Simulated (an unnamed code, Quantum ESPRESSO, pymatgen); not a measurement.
# Which functional reproduces the cell of SrTiO3?, part 2 of 2

A determination of SrTiO3 (doi:10.1007/s002690000103, 2000; from the Crystallography Open Database) has the symmetry Pm-3m by its coordinates and, in the standard setting, a = 3.9053 Å; the temperature isn't stated. Of 2 other database entries left by a screen for date, conditions and known doubts (one for each paper, copies merged, outliers from papers on other subjects dropped), 2 agree within 0.3 % on the edges; their volumes differ by -0.5 to 0.0 %. An edge of 3.905 Å at 300 K is reported in pmc:4588568. The database also has entries of this formula in I4/mcm, which weren't examined. The runs start from another database entry of the same phase, one of these (a = 3.8990 Å). The calculations give a static lattice, without the thermal and zero-point expansion that the measured cell holds, so a cell somewhat smaller than measured can be the better one. How near does each level of theory come, and at what cost?

Plane-wave DFT relaxations.

So far, conv a (Å): step 2 (PBE, the base run) 3.94; step 3 (LDA) 3.85; step 4 (PBEsol) 3.89; step 5 (r2SCAN, cutoff 500 eV) 3.91.

## (6) LDA (QE, GBRV)

Level of this step: DFT, LDA, plane waves, GBRV 1.5 ultrasoft potentials, scalar-relativistic, no spin, cell and ions relaxed at zero pressure, no thermal or zero-point expansion (Quantum ESPRESSO).

LDA is run once more in Quantum ESPRESSO, as an independent check.

File pw.in:

```
&control
  calculation = 'vc-relax'
  pseudo_dir = './'
  outdir = './tmp'
  disk_io = 'none'
  tstress = .true.
  tprnfor = .true.
  forc_conv_thr = 3.89e-04
  etot_conv_thr = 1.0e-4
  nstep = 60
/
&system
  ibrav = 0
  nat = 5
  ntyp = 3
  ecutwfc = 40
  ecutrho = 240
  occupations = 'smearing'
  smearing = 'fd'
  degauss = 0.00367
/
&electrons
  conv_thr = 2.5e-08
  mixing_beta = 0.4
  electron_maxstep = 120
/
&ions
/
&cell
  press_conv_thr = 0.15
/
ATOMIC_SPECIES
  Sr 87.620 sr_lda_v1.uspp.F.UPF
  Ti 47.867 ti_lda_v1.4.uspp.F.UPF
  O 15.999 o_lda_v1.2.uspp.F.UPF
CELL_PARAMETERS angstrom
  3.89900000 0.00000000 0.00000000
  0.00000000 3.89900000 0.00000000
  0.00000000 0.00000000 3.89900000
ATOMIC_POSITIONS crystal
  Sr 0.50000000 0.50000000 0.50000000
  Ti 0.00000000 0.00000000 0.00000000
  O 0.50000000 0.00000000 0.00000000
  O 0.00000000 0.50000000 0.00000000
  O 0.00000000 0.00000000 0.50000000
K_POINTS automatic
  7 7 7 0 0 0
```

Started as:

```
OMP_NUM_THREADS=1 mpirun -n 4 pw.x -nk 4 -in pw.in > pw.x.log
```

Numbers of over 12 decimals in the logs are rounded to 6 here.

The log of the run:

```text
Program PWSCF v.7.5 starts

     This program is part of the open-source Quantum ESPRESSO suite
     for quantum simulation of materials; please cite
         "P. Giannozzi et al., J. Phys.:Condens. Matter 21 395502 (2009);
         "P. Giannozzi et al., J. Phys.:Condens. Matter 29 465901 (2017);
         "P. Giannozzi et al., J. Chem. Phys. 152 154105 (2020);
          URL
     in publications or presentations arising from this work. More details at

[...]
0.00000000  -0.00000137   0.00000000            0.00       -0.20        0.00
   0.00000000   0.00000000  -0.00000137            0.00        0.00       -0.20

     Message from routine punch:
     Nothing written, as per user request (disk_io='none')

     [... timings left out ...]
=------------------------------------------------------------------------------=
   JOB DONE.
=------------------------------------------------------------------------------=
[key lines of the parts left out:]
!    total energy              =    -287.09056714 Ry
the Fermi energy is    11.1241 ev
convergence has been achieved in  13 iterations
```

Conventional cell: a = 3.8579 Å (-1.21 %); volume 11.484 Å³ an atom.

LDA (QE, GBRV): volume error -3.6 %, against -3.8 % for LDA; the edges move by 0.08 % at most.

## (7) PBE-D3(BJ)

Semilocal functionals miss long-range dispersion, so an attractive term is added, which should shrink the cell.

File input.yaml:

```yaml
crystal:
  lattice:
    - [3.899, 0.0, 0.0]
    - [0.0, 3.899, 0.0]
    - [0.0, 0.0, 3.899]
  atoms:
    - { symbol: Sr, position: [0.5, 0.5, 0.5] }
    - { symbol: Ti, position: [0.0, 0.0, 0.0] }
    - { symbol: O, position: [0.5, 0.0, 0.0] }
    - { symbol: O, position: [0.0, 0.5, 0.0] }
    - { symbol: O, position: [0.0, 0.0, 0.5] }
kpoints:
  mp_grid: { grid: [7, 7, 7] }
scf:
  occupations: { method: fermi_dirac, width: 0.05 }
hamiltonian:
  xc: pbe
  pseudopotentials: { kind: paw, paw: { folder: soft_1 } }
  dispersion: d3bj
relax:
  f_tol: 0.01
  max_steps: 60
  cell: { stress_tol: 0.02 }
output:
  forces: true
  stress: true
```

Started as:

```
dft run input.yaml --threads 4 --pin off --max-ram 10240MiB --backend cpu --events-out ev --progress --plain --runs-dir out
```

The log of the run:

```text
[...]
Crystal: 5 atoms, lattice volume = 59.273 Å³
Basis set: ecut = 420 eV, 1189 PW (Γ), exchange–correlation on 54×54×54 points (8 copies of the dense FFT grid, shifted against one another)
Bands: 25, of which v1, the nominal top of the filled ones, is band 20 counted from 1 (19 counted from 0)
Symmetry: 48 space group operations
[...]
k-points: 20 of 343
[...]
P = ⅓ Tr σ = 0.0009 GPa (0.009 kbar)
--- Relaxed structure (4 steps of the walk, 4 accepted, 2 SCFs on fresh bases) ---
[...]
cell:  # Å, volume = 59.7739 Å³
    - [3.909943, 0, 0]
    - [0, 3.909943, 0]
    - [0, 0, 3.909943]
  atoms:
    - { symbol: Sr, position: [0.500000, 0.500000, 0.500000] }
    - { symbol: Ti, position: [0, 0, 0] }
    - { symbol: O, position: [0.500000, 0, 0] }
    - { symbol: O, position: [0, 0.500000, 0] }
    - { symbol: O, position: [0, 0, 0.500000] }
[key lines of the parts left out:]
SCF converged after 10 iterations
Free energy (F): -7755.826524 eV
Fermi energy:    10.851323 eV
```

It took 3.6 s on 4 threads; peak memory 0.37 GiB.

Conventional cell: a = 3.9099 Å (+0.12 %); volume 11.955 Å³ an atom.

PBE-D3(BJ): volume error +0.4 %, against +2.4 % for PBE; the edges move by 0.68 % at most.

## (8) PBE-D4

Semilocal functionals miss long-range dispersion, so an attractive term is added, which should shrink the cell. D4 scales its coefficients with the atomic charges, which D3 doesn't.

Edit input.yaml of step 7 so:

```diff
@@ -18,3 +18,3 @@
   pseudopotentials: { kind: paw, paw: { folder: soft_1 } }
-  dispersion: d3bj
+  dispersion: d4
 relax:
```

The log of the run:

```text
[...]
Crystal: 5 atoms, lattice volume = 59.273 Å³
Basis set: ecut = 420 eV, 1189 PW (Γ), exchange–correlation on 54×54×54 points (8 copies of the dense FFT grid, shifted against one another)
Bands: 25, of which v1, the nominal top of the filled ones, is band 20 counted from 1 (19 counted from 0)
Symmetry: 48 space group operations
[...]
k-points: 20 of 343
[...]
P = ⅓ Tr σ = 0.0015 GPa (0.015 kbar)
--- Relaxed structure (4 steps of the walk, 4 accepted, 2 SCFs on fresh bases) ---
[...]
cell:  # Å, volume = 60.0339 Å³
    - [3.915604, 0, 0]
    - [0, 3.915604, 0.0]
    - [0, 0.0, 3.915604]
  atoms:
    - { symbol: Sr, position: [0.5, 0.5, 0.5] }
    - { symbol: Ti, position: [0, 0, 0] }
    - { symbol: O, position: [0.5, 0, 0] }
    - { symbol: O, position: [0, 0.5, 0] }
    - { symbol: O, position: [0, 0, 0.5] }
[key lines of the parts left out:]
SCF converged after 10 iterations
Free energy (F): -7755.478897 eV
Fermi energy:    10.786845 eV
```

The job ended after 4.3 s (4 threads; peak memory 0.36 GiB; 15 s of CPU time).

Conventional cell: a = 3.9156 Å (+0.26 %); volume 12.007 Å³ an atom.

PBE-D4: volume error +0.8 %, against +2.4 % for PBE; the edges move by 0.53 % at most.

## (9) All runs together

```tsv
run	Δa (%)	ΔV (%)	wall time
PBE	+0.80	+2.4	4 s
LDA	-1.29	-3.8	3.9 s
PBEsol	-0.36	-1.1	3.6 s
r2SCAN	+0.06	+0.2	5 s
LDA (QE, GBRV)	-1.21	-3.6	–
PBE-D3(BJ)	+0.12	+0.4	3.6 s
PBE-D4	+0.26	+0.8	4.3 s
```

The unnamed code times are on 4 threads of Arm Neoverse V1, shared host.

## (10) Summary of results

```yaml
measured_volume: 11.912 Å³ an atom
range_over_the_levels_shown_base_settings: -3.8 to +2.4 %
a_r2scan: 3.9075 Å (measured 3.9053 Å)
```

**Reading.** Among the levels shown here at base settings, second runs of a level in another program or with other potentials apart, nearest the measured volume is r2SCAN (+0.2 %) and furthest LDA (-3.8 %). Thermal and zero-point motion add to the measured volume, from a few tenths of a percent in stiff or open networks to a few percent in soft salts, soft metals and crystals of the lightest elements, and a static lattice lacks it, so the fair target lies somewhat below the measured value, by an amount that wasn't calculated. The other entries differ from the reference by up to 0.5 % in volume. The order among levels that lie close together is therefore not settled, and convergence was looked at for the base level at most. LDA and PBE bracket the measured volume, as they mostly do. Dispersion changes the volume by -2.1 points in PBE-D3(BJ) and -1.6 points in PBE-D4. LDA (QE, GBRV) lands +0.2 points from the LDA run in the unnamed code; its own cutoff and mesh weren't tested. Entries of lower symmetry may be the phase that is stable on cooling, which a static calculation would prefer. Among the unnamed-code levels shown, wall times run from 3.6 s (PBEsol) to 5 s (r2SCAN); they depend on the number of relaxation steps and on a shared host as well as on the functional. The series held 17 more runs that this account leaves out, of which 6 used unsound settings on purpose. Further levels at base settings are among them, so «nearest», «furthest» and the ranges hold for the levels shown alone.

[Logs are printed without paths, hosts, clocks, repeated set-up lines and the standing remarks that a program may print on its own settings, such as how far it seeks lower states.]

[Hosts, paths, dates, database ids (printed as entryN), source tags and the programs' standing remarks are cut or masked in the printed files.]

[Quantum ESPRESSO's closing line is left out.]
